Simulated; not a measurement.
# V_N (+2) in a 96-atom cell of AlN (P6_3mc)

Aim: the structure, spin and electronic states of V_N in AlN (P6_3mc) with charge +2. The model is a cell of 96 host atoms with 1 N taken out.

Calculated with an electronic-structure code; plane-wave PAW DFT, r2SCAN; relaxation and single points of a defect supercell at fixed charge in a uniform background.

## (1) Starting point

The cell holds 95 atoms: 48 Al and 47 N. Its edges and angles: a = 10.761 Å, b = 10.761 Å, c = 9.956 Å, α = 90.0°, β = 90.0°, γ = 120.0°. It derives from AlN (space group P6_3mc). Nearest the centre at fractional (0.667, 0.500, 0.440): Al52 at 1.89 Å, Al77 at 1.89 Å, Al78 at 1.89 Å, Al74 at 1.90 Å, N70 at 3.07 Å, N94 at 3.07 Å, N95 at 3.07 Å, N58 at 3.07 Å. The cell carries charge +2.

The host's dielectric constants go in as inputs: (4.49, 4.49, 4.72) for the electrons alone, (8.15, 8.15, 9.65) with the ions, computed on the host (DFPT, PBEsol, on the r2SCAN cell), and a cell off the functional's own equilibrium shifts the ionic part.

The cell's shortest repeat is 10.0 Å.

The total moment is held at 1 μB.

## (2) Geometry, r2SCAN

Each atom starts 0.05 Å or so off its site in a random direction: a symmetric start keeps its symmetry, and would miss off-centre moves and Jahn–Teller distortions. Forces are taken at one point at (¼, ¼, ¼). The cell holds 2 electrons fewer than the neutral one, with a uniform background that keeps it neutral on the whole. The electron count is odd, so at least one spin is unpaired; this run locks the moment at 1 μB.

Contents of qp2_M1.relax/input.yaml:

```yaml
crystal:
  lattice:
    - [4.65978274, 2.69032688, 0.0]
    - [-4.65978279, 2.69032679, 0.0]
    - [0.0, 0.0, 4.97823886]
  atoms:
    - { symbol: Al, position: [0.0, 0.33333333, 0.49920333] }
    - { symbol: Al, position: [0.33333333, 0.0, 0.49920333] }
    - { symbol: Al, position: [0.66666667, 0.66666667, 0.49920333] }
    - { symbol: Al, position: [0.0, 0.66666667, 0.99920333] }
    - { symbol: Al, position: [0.33333333, 0.33333333, 0.99920333] }
    - { symbol: Al, position: [0.66666667, 0.0, 0.99920333] }
    - { symbol: "N", position: [0.0, 0.33333333, 0.88079667] }
    - { symbol: "N", position: [0.33333333, 0.0, 0.88079667] }
    - { symbol: "N", position: [0.66666667, 0.66666667, 0.88079667] }
    - { symbol: "N", position: [0.0, 0.66666667, 0.38079667] }
    - { symbol: "N", position: [0.33333333, 0.33333333, 0.38079667] }
    - { symbol: "N", position: [0.66666667, 0.0, 0.38079667] }
  supercell: [2, 2, 2]
  defects: [{ vacancy: 79 }]
total_charge: 2
basis:
  ecutwfc: 500
  xc_grid: 2
hamiltonian:
  xc: r2scan
  pseudopotentials: { kind: paw, paw: { folder: soft_1 } }
kpoints:
  mp_grid: { grid: [1, 1, 1], shift: [0.25, 0.25, 0.25] }
magnetization:
  spin_polarized: true
  initial_magnetization: 1
  spin_locking: { lock_magnetization: hard }
scf:
  occupations: { method: fixed }
  max_iter: 60
output:
  forces: true
  charged_corrections: { epsilon: [4.49, 4.49, 4.72], static_epsilon: [8.15, 8.15, 9.65] }
relax:
  f_tol: 0.02
  max_steps: 80
  random_displacement: { amplitude: 0.05, seed: 1189 }
checkpoint:
  write: "../qp2_M1.relax.run"
  compress: false
  write_wavefunctions: true
  write_every: 100000
```

On the command line:

```bash
dft run input.yaml --threads 8 --pin off --max-ram 15073MiB --backend cpu --events-out ev --progress --plain --runs-dir out
```

Numbers of over 12 decimals in the logs are rounded to 6 here.

Log:

```text
[... repeated set-up lines and file paths are left out, and long positions are rounded to six places ...]
Warning: This run holds its total moment fixed (magnetization.spin_locking.lock_magnetization: hard) and mixes its density by anderson or broyden (scf.mixing.algorithm, typed or taken by auto). [...]
Engine: dft, aarch64-unknown-linux-gnu
Pseudopotentials: kind: paw
Pseudopotential: Al, paw, valence charge 3, recommended cutoff 500 eV (meta_gga), soft_1/Al.paw
Pseudopotential: N, paw, valence charge 5, recommended cutoff 500 eV (meta_gga), soft_1/N.paw
Functional definition: r2SCAN
  parameter k0 = 0.174
  parameter k1 = 0.065
  parameter a1 = 4.9479
  exchange = r2scan_x(k0 = k0, k1 = k1, a1 = a1)
  correlation = r2scan_c
Crystal: 95 atoms, lattice volume = 998.542 Å³
Basis set: ecut = 500 eV, 25363 PW (Γ), exchange–correlation on 160×160×150 points (8 copies of the dense FFT grid, shifted against one another)
Bands: 284, of which v1, the nominal top of the filled ones, is band 189 counted from 1 (188 counted from 0)
Symmetry: 1 space group operations
k-points: 1
Non-local potential: Al, projectors of the file, l = 0: 2, l = 1: 2, l = 2: 1
Non-local potential: N, projectors of the file, l = 0: 2, l = 1: 2, l = 2: 1
PAW form: soft (Blöchl's): semilocal exchange-correlation on the pseudo side does not see the compensation charge
PAW frozen core: Al, regenerated for the run's functional (the file was generated under x = pbe(κ = 0.804, μ = 0.219515), c = pbe(β = 0.066725))
PAW frozen core: N, regenerated for the run's functional (the file was generated under x = pbe(κ = 0.804, μ = 0.219515), c = pbe(β = 0.066725))
PAW one-centre angular grid: Al, 302 points (default); XC on 160 Gauss nodes
PAW one-centre angular grid: N, 302 points (default); XC on 160 Gauss nodes
Initial density: superposition of atomic densities (chi_scale 0.1, normalization cell, long waves kept (reshape's long-wave potential 0.20 eV rms))
Starting moments: Σ|m| = 1 μB on 95 of 95 sites
Initial wavefunctions: pseudopotential atomic-orbital guess
Functional: x = r2scan, c = r2scan; τ floored in thin density (d = 2e-4 eV/Å³)
SCF iter   1: F=—  HF=-44246.898633 eV  |F-HF|=—  |Δ(HF+E_count)|=         —  Δρ=7.03e-2 (↑6.98e-2 ↓7.03e-2)  dr2=2.48e2  dr2_τ=6.71e0  dr2_m=6.23e-2  M=1.000 μB ∫|m|=1.011 μB  β_m=1.20  ethr=3.10e-3  ⟨swp⟩=4.0  Hψ=1786  notcnv=0  defer=184
preconditioner: auto → Resta (q_TF=auto, 2.319 Å⁻¹)  ε∞=3.3  [insulator: Δε(μ)=2.028 eV  Ē_g=15.174 eV  n_scr=198 (ndim 8)  ℏωp=22.8 eV  f_vac=0.000  ε∞_Penn≈3.3]
spin=Collinear: Resta preconditioning applied to the charge; magnetization (m = ρ↑ − ρ↓) channel mixes plain (no charge-response kernel on spin).
SCF iter   2: F=—  HF=-44196.507544 eV  |F-HF|=—  |Δ(HF+E_count)|=    5.04e1  Δρ=3.55e-2 (↑3.55e-2 ↓3.53e-2)  dr2=6.47e1  dr2_τ=5.58e-1  dr2_m=1.84e-3  M=1.000 μB ∫|m|=1.081 μB  β_m=1.20  ethr=3.10e-3  ⟨swp⟩=3.0  Hψ=975  notcnv=0  defer=185  κ⁻¹=1.0e0(r=1)
SCF iter   3: F=—  HF=-44189.592342 eV  |F-HF|=—  |Δ(HF+E_count)|=    6.92e0  Δρ=1.77e-2 (↑1.77e-2 ↓1.77e-2)  dr2=7.69e0  dr2_τ=8.23e-2  dr2_m=4.67e-3  M=1.000 μB ∫|m|=1.146 μB  β_m=1.20  ethr=3.10e-3  ⟨swp⟩=3.0  Hψ=876  notcnv=0  defer=185  κ⁻¹=5.9e-2(r=2)
SCF iter   4: F=—  HF=-44190.588732 eV  |F-HF|=—  |Δ(HF+E_count)|=   9.96e-1  Δρ=1.31e-2 (↑1.20e-2 ↓1.31e-2)  dr2=4.26e0  dr2_τ=4.65e-2  dr2_m=5.05e-2  M=1.000 μB ∫|m|=1.253 μB  β_m=1.20  ethr=2.04e-3  ⟨swp⟩=2.0  Hψ=731  notcnv=0  defer=185  κ⁻¹=1.1e-2(r=3)
SCF iter   5: F=—  HF=-44190.733440 eV  |F-HF|=—  |Δ(HF+E_count)|=   1.45e-1  Δρ=7.91e-3 (↑7.91e-3 ↓7.83e-3)  dr2=1.76e0  dr2_τ=1.81e-2  dr2_m=3.18e-3  M=1.000 μB ∫|m|=1.230 μB  β_m=1.20  ethr=1.13e-3  ⟨swp⟩=2.5  Hψ=678  notcnv=0  defer=185  κ⁻¹=6.3e-3(r=4)
SCF iter   6: F=—  HF=-44190.803743 eV  |F-HF|=—  |Δ(HF+E_count)|=   7.03e-2  Δρ=4.02e-3 (↑1.79e-3 ↓4.02e-3)  dr2=4.63e-1  dr2_τ=4.37e-3  dr2_m=3.78e-2  M=1.000 μB ∫|m|=1.269 μB  β_m=1.20  ethr=4.67e-4  ⟨swp⟩=3.0  Hψ=776  notcnv=0  defer=187  κ⁻¹=6.6e-4(r=5)
SCF iter   7: F=—  HF=-44190.812427 eV  |F-HF|=—  |Δ(HF+E_count)|=   8.68e-3  Δρ=2.26e-3 (↑1.18e-3 ↓2.26e-3)  dr2=1.67e-1  dr2_τ=9.89e-4  dr2_m=1.03e-2  M=1.000 μB ∫|m|=1.185 μB  β_m=1.20  ethr=1.23e-4  ⟨swp⟩=2.5  Hψ=776  notcnv=0  defer=186  κ⁻¹=3.6e-4(r=6)
SCF iter   8: F=—  HF=-44190.819005 eV  |F-HF|=—  |Δ(HF+E_count)|=   6.58e-3  Δρ=3.42e-3 (↑7.72e-4 ↓3.42e-3)  dr2=2.57e-1  dr2_τ=3.11e-3  dr2_m=2.82e-2  M=1.000 μB ∫|m|=1.188 μB  β_m=1.20  ethr=4.43e-5  ⟨swp⟩=2.5  Hψ=677  notcnv=0  defer=187  κ⁻¹=2.2e-4(r=7)
SCF iter   9: F=—  HF=-44190.815678 eV  |F-HF|=—  |Δ(HF+E_count)|=   3.33e-3  Δρ=2.61e-3 (↑6.98e-4 ↓2.61e-3)  dr2=1.60e-1  dr2_τ=1.54e-3  dr2_m=1.43e-2  M=1.000 μB ∫|m|=1.171 μB  β_m=1.20  ethr=4.43e-5  ⟨swp⟩=1.0  Hψ=484  notcnv=0  defer=187  κ⁻¹=1.4e-5(r=8)
SCF iter  10: F=—  HF=-44190.811576 eV  |F-HF|=—  |Δ(HF+E_count)|=   4.10e-3  Δρ=1.25e-3 (↑6.74e-4 ↓1.25e-3)  dr2=3.40e-2  dr2_τ=2.01e-4  dr2_m=1.68e-3  M=1.000 μB ∫|m|=1.157 μB  β_m=1.20  ethr=4.23e-5  ⟨swp⟩=1.0  Hψ=386  notcnv=0  defer=184  κ⁻¹=2.0e-5(r=8)
SCF iter  11: F=—  HF=-44190.813104 eV  |F-HF|=—  |Δ(HF+E_count)|=   1.53e-3  Δρ=2.23e-3 (↑5.98e-4 ↓2.23e-3)  dr2=1.09e-1  dr2_τ=1.30e-3  dr2_m=1.22e-2  M=1.000 μB ∫|m|=1.171 μB  β_m=1.20  ethr=9.02e-6  ⟨swp⟩=3.0  Hψ=685  notcnv=0  defer=187  κ⁻¹=2.4e-4(r=8)
SCF iter  12: F=—  HF=-44190.813440 eV  |F-HF|=—  |Δ(HF+E_count)|=   3.36e-4  Δρ=2.10e-3 (↑4.94e-4 ↓2.10e-3)  dr2=1.02e-1  dr2_τ=9.76e-4  dr2_m=1.05e-2  M=1.000 μB ∫|m|=1.170 μB  β_m=1.20  ethr=9.02e-6  ⟨swp⟩=2.5  Hψ=556  notcnv=0  defer=187  κ⁻¹=2.4e-4(r=8)
SCF iter  13: F=—  HF=-44190.812521 eV  |F-HF|=—  |Δ(HF+E_count)|=   9.19e-4  Δρ=1.26e-3 (↑3.29e-4 ↓1.26e-3)  dr2=3.39e-2  dr2_τ=3.68e-4  dr2_m=3.51e-3  M=1.000 μB ∫|m|=1.156 μB  β_m=1.20  ethr=9.02e-6  ⟨swp⟩=2.5  Hψ=684  notcnv=0  defer=187  κ⁻¹=2.6e-4(r=8)
SCF iter  14: F=—  HF=-44190.812980 eV  |F-HF|=—  |Δ(HF+E_count)|=   4.59e-4  Δρ=1.39e-3 (↑2.92e-4 ↓1.39e-3)  dr2=4.44e-2  dr2_τ=4.20e-4  dr2_m=4.42e-3  M=1.000 μB ∫|m|=1.157 μB  β_m=1.20  ethr=9.00e-6  ⟨swp⟩=2.0  Hψ=393  notcnv=0  defer=187  κ⁻¹=6.3e-4(r=8)
SCF iter  15: F=—  HF=-44190.813223 eV  |F-HF|=—  |Δ(HF+E_count)|=   2.43e-4  Δρ=1.47e-3 (↑1.99e-4 ↓1.47e-3)  dr2=4.95e-2  dr2_τ=5.04e-4  dr2_m=4.94e-3  M=1.000 μB ∫|m|=1.155 μB  β_m=1.20  ethr=9.00e-6  ⟨swp⟩=1.5  Hψ=387  notcnv=0  defer=187  κ⁻¹=4.6e-4(r=8)
SCF iter  16: F=—  HF=-44190.812110 eV  |F-HF|=—  |Δ(HF+E_count)|=   1.11e-3  Δρ=6.07e-4 (↑1.18e-4 ↓6.07e-4)  dr2=7.18e-3  dr2_τ=7.04e-5  dr2_m=8.53e-4  M=1.000 μB ∫|m|=1.152 μB  β_m=1.20  ethr=9.00e-6  ⟨swp⟩=1.0  Hψ=386  notcnv=0  defer=184  κ⁻¹=9.5e-4(r=8)
[...]
SCF iter   1: F=—  HF=-44194.675497 eV  |F-HF|=—  |Δ(HF+E_count)|=         —  Δρ=5.81e-5 (↑5.66e-5 ↓5.81e-5)  dr2=1.61e-4  dr2_τ=4.43e-5  dr2_m=1.95e-6  M=1.000 μB ∫|m|=1.102 μB  β_m=1.20  ethr=7.98e-7  ⟨swp⟩=4.0  Hψ=1087  notcnv=0  defer=187
SCF iter   2: F=—  HF=-44194.675514 eV  |F-HF|=—  |Δ(HF+E_count)|=   1.68e-5  Δρ=3.87e-5 (↑3.87e-5 ↓3.83e-5)  dr2=7.00e-5  dr2_τ=3.66e-7  dr2_m=1.12e-7  M=1.000 μB ∫|m|=1.102 μB  β_m=1.20  ethr=4.27e-8  ⟨swp⟩=2.0  Hψ=868  notcnv=0  defer=184  κ⁻¹=1.0e0(r=1)
SCF iter   3: F=—  HF=-44194.675504 eV  |F-HF|=—  |Δ(HF+E_count)|=   1.00e-5  Δρ=2.34e-5 (↑2.32e-5 ↓2.34e-5)  dr2=2.31e-5  dr2_τ=1.05e-7  dr2_m=1.27e-8  M=1.000 μB ∫|m|=1.102 μB  β_m=1.20  ethr=1.86e-8  ⟨swp⟩=2.0  Hψ=653  notcnv=0  defer=183  κ⁻¹=1.4e-1(r=2)
SCF iter   4: F=—  HF=-44194.675504 eV  |F-HF|=—  |Δ(HF+E_count)|=   3.89e-7  Δρ=9.01e-6 (↑9.01e-6 ↓8.96e-6)  dr2=2.86e-6  dr2_τ=2.25e-8  dr2_m=1.19e-8  M=1.000 μB ∫|m|=1.102 μB  β_m=1.20  ethr=6.14e-9  ⟨swp⟩=2.0  Hψ=715  notcnv=0  defer=183  κ⁻¹=1.3e-2(r=3)
SCF iter   5: F=—  HF=-44194.675504 eV  |F-HF|=—  |Δ(HF+E_count)|=   5.79e-7  Δρ=3.57e-6 (↑3.44e-6 ↓3.57e-6)  dr2=5.52e-7  dr2_τ=2.53e-9  dr2_m=1.28e-9  M=1.000 μB ∫|m|=1.102 μB  β_m=1.20  ethr=7.57e-10  ⟨swp⟩=2.0  Hψ=715  notcnv=0  defer=183  κ⁻¹=1.1e-3(r=4)
SCF iter   6: F=—  HF=-44194.675504 eV  |F-HF|=—  |Δ(HF+E_count)|=   8.77e-8  Δρ=1.58e-6 (↑1.48e-6 ↓1.58e-6)  dr2=1.07e-7  dr2_τ=5.67e-10  dr2_m=1.33e-9  M=1.000 μB ∫|m|=1.102 μB  β_m=1.20  ethr=1.46e-10  ⟨swp⟩=2.0  Hψ=635  notcnv=0  defer=183  κ⁻¹=4.5e-4(r=5)
SCF iter   7: F=-44194.675504 eV  HF=-44194.675504 eV  |F-HF|=8.29e-10  |Δ(HF+E_count)|=   3.38e-8  Δρ=6.54e-7 (↑6.54e-7 ↓6.00e-7)  dr2=1.55e-8  dr2_τ=1.12e-10  dr2_m=2.20e-10  M=1.000 μB ∫|m|=1.102 μB  ethr=2.65e-11  ⟨swp⟩=3.5  Hψ=1234  notcnv=0
SCF 8 converged in 7 iterations: F = -44194.675504 eV  dr2 = 1.55e-8
relax step   8: F+E_penalty+E_count = -44194.67550429 eV  Δ(F+E_penalty+E_count) = -2.504e-4 eV  max|allowed force component| = 1.516e-3 eV/Å  Δτ_max = 0.0096 Å  (7 SCF iters, accepted)
NSCF: frozen V_eff on 1 k-points
the band table was solved once a step of the walk had ended and its energy, with any forces and stress, was formed, with the checks that follow a solve (3053 applications of the Hamiltonian). They found nothing against the state; [...]
iter 1 solved again at ethr=4.09e-12 eV; its pass at ethr=3.10e-3 eV (dr2=1.54e-8 eV) is discarded
SCF iter   1: F=—  HF=-44194.675504 eV  |F-HF|=—  |Δ(HF+E_count)|=         —  Δρ=6.53e-7 (↑6.53e-7 ↓5.99e-7)  dr2=1.54e-8  dr2_τ=1.12e-10  dr2_m=2.19e-10  M=1.000 μB ∫|m|=1.102 μB  β_m=1.20  ethr=4.09e-12  ⟨swp⟩=1.0  Hψ=1580  notcnv=0
SCF iter   2: F=-44194.675504 eV  HF=-44194.675504 eV  |F-HF|=1.48e-9  |Δ(HF+E_count)|=  7.28e-12  Δρ=4.41e-7 (↑4.39e-7 ↓4.41e-7)  dr2=8.44e-9  dr2_τ=4.39e-11  dr2_m=7.41e-12  M=1.000 μB ∫|m|=1.102 μB  ethr=4.09e-12  ⟨swp⟩=2.0  Hψ=953  notcnv=0
SCF 9 converged in 2 iterations: F = -44194.675504 eV  dr2 = 8.44e-9
NSCF: frozen V_eff on 1 k-points
the band table was solved once a step of the walk had ended and its energy, with any forces and stress, was formed, with the checks that follow a solve (1948 applications of the Hamiltonian). They found nothing against the state; [...]
SCF converged after 2 iterations
Stability not checked: this state was not tested for a lower state beside it, because the mixer in use, unlike msr1, does not test its closes by its own steps (another_mixer; see scf.mixing.algorithm and scf.lower_state_search)
Magnetization: 1.0000 μB (189.0000 up, 188.0000 down)
Absolute magnetization: 1.1057 μB (∫|ρ↑−ρ↓|, with the PAW one-centre terms)
Spin contamination: 0.0037 ħ² per cell (⟨S²⟩ above its minimum at these occupations)
Per-site moments (μB) at R_I (Å): [(-3.062568804223562e-5, 0.777464), (1.004854887202109e-5, 0.777447), (-6.150354711687828e-5, 0.773983), [... 92 left out ...]
Free energy (F): -44194.675504 eV
Harris-Foulkes:  -44194.675504 eV  (|F-HF|=1.48e-9)
Internal energy: -44194.675504 eV  (E = F + TS)
E sigma→0 (E₀):  -44194.675504 eV
Fermi energy:    7.326396 (↑ 7.326396, ↓ 6.636305) eV
--- Per-component energies (eV) ---
  E_band       = 512.398445
  E_kinetic    = 7417.150666
  E_local      = -10295.246545  (includes V_loc(G=0)·N_el)
  E_nonlocal   = 2054.939615
  E_hartree    = 3872.909825
  E_xc         = -4543.641300
  E_vxc        = -5547.948907  (∫ρ·V_xc dr)
  E_paw        = -28907.470587  (= ΣΔE_a)
  E_vpaw       = -1158.115509  (= ΣTr[D̂ρ^β])
  E_aug_tail   = 0.000611  (compensation charges beyond the density's cutoff)
  E_vtau       = 295.798995  (kinetic-family band-sum trace: ∫τ·v_τ [+ j·A + Jᵃ·Aᵃ] dr)
  E_ewald      = -13789.043054
  E_core_change = -4.274734  (= ΣΔE_core)
  E_smearing   = -0.000000  (= −TS)
  E_closure    = -0.000000  (closes the sum)
  E_deformation_potential = 34.263437  (in the stress; not in F)
  Σ components = -44194.675504   (vs F -44194.675504, Δ=0.00e0)
--- Forces (eV/Å), atoms counted from 1 ---
  atom   1  Al     0.00008964    -0.00013684     0.00053580
  atom   2  Al    -0.00000200    -0.00043553     0.00012195
  [... 49 atoms left out ...]
  atom  52  Al     0.00005637    -0.00031922     0.00076176
  [... 5 atoms left out ...]
  atom  58  N     -0.00016949    -0.00141881    -0.00139965
  [... 11 atoms left out ...]
  atom  70  N     -0.00016697     0.00016191     0.00092240
  [... 3 atoms left out ...]
  atom  74  Al    -0.00027262     0.00013022     0.00096140
  [... 2 atoms left out ...]
  atom  77  Al    -0.00033665     0.00002669     0.00072243
  atom  78  Al     0.00024343     0.00000781     0.00121964
  [... 3 atoms left out ...]
  atom  82  N     -0.00079267     0.00019374    -0.00140041
  atom  83  N      0.00107519     0.00066220    -0.00128032
  [... 10 atoms left out ...]
  atom  94  N      0.00014227     0.00016310     0.00108931
  atom  95  N      0.00025390     0.00030655     0.00114725
  max |Σ_I F_I| component: 1.14e-2 eV/Å
--- Charged-cell corrections in eV (Makov–Payne, q = +2.000 e, ε = [8.150, 8.150, 9.650]) ---
  F (periodic)     = -44194.675504  (uncorrected; the corrections below are reported, never added to it)
  E_corr1          = +0.953564  (monopole, q²α_M/2ε̄L, of the cell on which ε is isotropic)
  F Makov-Payne    = -44193.721940  (F + E_corr1; no measured alignment; for a localised charge, not one spread in a band: unchecked)
  no potential alignment in this run, which stands beside a crystal: run the host's input off dft write-host-input, and read the two finished runs by dft place-levels (neither reads a slab, a wire or a sheet, whose cell leaves a vacuum)
--- Band table (eV) ---
  k-point 0 ↑: bands = ["-8.8894", "-8.6698", "-8.6076", "-8.4538", [... 276 left out ...] "17.8150", "17.8750", "17.9322", "18.0326"]
  k-point 0 ↓: bands = ["-8.8753", "-8.6558", "-8.5978", "-8.4362", [... 276 left out ...] "17.8277", "17.8765", "17.9379", "18.0418"]
--- Relaxed structure (8 steps of the walk, 8 accepted, 0 SCFs on fresh bases) ---
  F+E_penalty+E_count = -44194.67550429 eV   max|allowed force component| = 1.516e-3 eV/Å
  atoms:
    - { symbol: Al, position: [0.000198, 0.166905, 0.249419] }
    - { symbol: Al, position: [0.167108, 0.000456, 0.250066] }
    [... 49 atoms left out ...]
    - { symbol: Al, position: [0.482639, 0.315991, 0.508165] }
    [... 5 atoms left out ...]
    - { symbol: N, position: [0.498497, 0.331844, 0.191024] }
    [... 11 atoms left out ...]
    - { symbol: N, position: [0.500848, 0.334195, 0.692964] }
    [... 3 atoms left out ...]
    - { symbol: Al, position: [0.666853, 0.500201, 0.210684] }
    [... 2 atoms left out ...]
    - { symbol: Al, position: [0.666858, 0.684395, 0.508156] }
    - { symbol: Al, position: [0.851054, 0.500209, 0.508150] }
    [... 3 atoms left out ...]
    - { symbol: N, position: [0.666857, 0.668524, 0.191023] }
    - { symbol: N, position: [0.835175, 0.500203, 0.191029] }
    [... 10 atoms left out ...]
    - { symbol: N, position: [0.666844, 0.666168, 0.692954] }
    - { symbol: N, position: [0.832822, 0.500194, 0.692948] }
```

Run time: 3.2 min. Hardware: 8 threads of Arm Neoverse V2, shared host; peak memory 4.2 GiB; 25 min of CPU time.

Relaxation path:

| step | energy less that of the first step (eV) | largest force component (eV/Å) |
| --- | --- | --- |
| 1 | 0.0000 | 2.0189 |
| 2 | -2.4534 | 1.9422 |
| 3 | -3.6829 | 0.6337 |
| 4 | -3.8387 | 0.1931 |
| 5 | -3.8595 | 0.0588 |
| 6 | -3.8619 | 0.0351 |
| 7 | -3.8630 | 0.0291 |
| 8 | -3.8632 | 0.0015 |

The atoms that moved most (Å, from the sites as typed, ahead of the random displacement, the mean shift of all atoms taken out):

| atom | dx | dy | dz | length |
| --- | --- | --- | --- | --- |
| Al74 | 0.000 | 0.000 | -0.396 | 0.396 |
| Al52 | 0.000 | -0.189 | 0.077 | 0.204 |
| Al78 | 0.163 | 0.094 | 0.077 | 0.204 |
| Al77 | -0.163 | 0.094 | 0.077 | 0.204 |
| N91 | 0.000 | 0.000 | 0.061 | 0.061 |
| Al64 | 0.000 | -0.045 | -0.030 | 0.054 |
| Al88 | -0.039 | 0.022 | -0.030 | 0.054 |
| Al89 | 0.039 | 0.022 | -0.030 | 0.054 |

The largest force component ends at 0.0015 eV/Å, within the tolerance of 0.02 eV/Å. The energy fell by 3.86 eV, counted from the randomly displaced start.

Neighbours of the ideal centre at the end:

| atom | distance (Å) |
| --- | --- |
| Al52 | 2.092 |
| Al78 | 2.095 |
| Al77 | 2.095 |
| Al74 | 2.287 |
| N58 | 3.072 |
| N83 | 3.074 |
| N82 | 3.074 |
| N70 | 3.083 |
| N95 | 3.085 |
| N94 | 3.085 |
| N55 | 3.102 |
| N9 | 3.103 |
| N57 | 3.104 |
| N79 | 3.104 |
| N31 | 3.106 |
| N80 | 3.106 |

(Part 1 of 2 ends here.)

[Logs are printed without paths, hosts, clocks, repeated set-up lines and the standing remarks that a program may print on its own settings, such as how far it seeks lower states.]

[Hosts, paths, dates, database ids (printed as entryN), source tags and the programs' standing remarks are cut or masked in the printed files.]

[A defect's name tells the site on which it was built; relaxed atoms can leave that site.]

[For some hosts the program warned that the k-mesh of the response run may be too coarse for force constants and the static dielectric constant; such warnings are not shown here.]
